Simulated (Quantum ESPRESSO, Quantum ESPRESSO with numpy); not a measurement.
# CaC2: |S| of electrons against n = N_ionised, fitted and tested on a withheld row

System: CaC2, 1 Ca and 2 C in the cell, space group Immm. Cell as run: a = 4.034, b = 4.034, c = 4.034 Å, angles 124.9, 106.2, 98.6°, 3 atoms. From the study “CaC2: polar coupling, polarons and model mobilities”.

Method: DFT PBEsol, scalar-relativistic, plane waves, PseudoDojo stringent norm-conserving pseudopotentials (Quantum ESPRESSO 7.5). Settings shared by all rows: cutoff 82 Ry, fixed occupations. The relaxation-time mobilities include in-scattering, computed again from the inputs after a first pass without it. The continuum model cannot tell whether a carrier traps itself on a few atoms, as holes do in many halides and oxides. Two models stand side by side: the polaron model dresses the carrier and counts polar modes alone, while the relaxation-time model keeps the bare mass and adds acoustic and impurity scattering, so their mobilities need not agree. Hellwarth's formula also reads low where kT is well under the phonon energy, by about 3kT/2ħω. These are closed-form models on parabolic, isotropic bands, good for trends.

Parabolic valleys; elastic rates added, polar scattering with in-scattering (Rode's ladder).

The table, with one value held back:

```
n = N_ionised (cm⁻³)  |S| of electrons (μV/K)
            1.000e15                      984
            1.000e16                        ?
            1.000e17                      591
            1.000e18                      401
            1.000e19                      220
            1.000e20                       84
```

**Question.** Choose a law, fit it, and give the withheld |S| of electrons (n = N_ionised = 1.000e16 cm⁻³).

**Law.** For a non-degenerate semiconductor the Seebeck coefficient moves by (k/e) ln 10 = 198 μV/K for each decade of carriers, a straight line in log10 n. Only rows with |S| over 200 μV/K (a picked bound, near the onset of degeneracy) and past any maximum of |S| are used. In symbols, S = c0 + c1 log10 n, with |S| of electrons in μV/K.

**Fit.** Least squares on 4 rows: the means are 17.25 for log10 n and 549 for the value; the sums about the means are Sxx = 8.75 and Sxy = -1676. So c1 = Sxy/Sxx = -191.54 and c0 = 549 − c1 × 17.25 = 3853.11.

```
n = N_ionised (cm⁻³)  log10 n  computed    fit  computed − fit
            1.000e15       15       984  980.0             4.0
            1.000e17       17       591  596.9            -5.9
            1.000e18       18       401  405.4            -4.4
            1.000e19       19       220  213.9             6.1
```

The slope is -192 μV/K a decade, 97 % of the non-degenerate 198.

**Prediction.** At n = N_ionised = 1.000e16 cm⁻³, log10 n = 16, so the law predicts 788.5 μV/K. The computed value is 787 μV/K, 1.5 below the prediction (0.2 % of it). The row lies between fitted rows, so this is an interpolation. The miss is smaller than the rms residual of the fit, 5.2.

Measured cost of this study's runs, whether or not they are used above (PBEsol, CaC2, 3 atoms, cutoff 82 Ry), on shared hosts:

| program | run | k-mesh | dense mesh | hardware | runs | wall time |
| --- | --- | --- | --- | --- | --- | --- |
| Quantum ESPRESSO's pw.x | SCF | 6×6×6 | – | 4 MPI ranks of Arm Neoverse V1 | 1 | 15 s |
| Quantum ESPRESSO's pw.x | cell relaxation | 8×8×8 | – | 4 MPI ranks of Arm Neoverse V1 | 1 | 4.6 min |
| Quantum ESPRESSO's pw.x | SCF | 8×8×8 | – | 4 MPI ranks of Arm Neoverse V1 | 1 | 32 s |
| Quantum ESPRESSO's pw.x | states at fixed density | 12×12×12 | 12×12×12 | 4 MPI ranks of Arm Neoverse V1 | 1 | 79 s |
| Quantum ESPRESSO's pw.x | bands at fixed density | – | – | 4 MPI ranks of Arm Neoverse V1 | 12 | 2 to 52 s each |
| Quantum ESPRESSO's pw.x | relaxation of atoms | 6×6×6 | – | 4 MPI ranks of Arm Neoverse V1 | 8 | 29 to 46 s each |
| Quantum ESPRESSO's ph.x | phonons by linear response | 8×8×8 | – | 4 MPI ranks of Arm Neoverse V1 | 1 | 11 min |
| Quantum ESPRESSO's dynmat.x | zone-centre modes, IR and Raman | 8×8×8 | – | 1 thread of Arm Neoverse V1 | 3 | 0.45 to 0.46 s each |

Each time is that of one step. Some steps read the files of earlier runs, which need not all be listed here.

[Launcher and loader lines and one remark on files are left out of these logs.]

[Logs are printed without paths, hosts, clocks, repeated set-up lines and the standing remarks that a program may print on its own settings, such as how far it seeks lower states.]

[Hosts, paths, dates, database ids (printed as entryN), source tags and the programs' standing remarks are cut or masked in the printed files.]
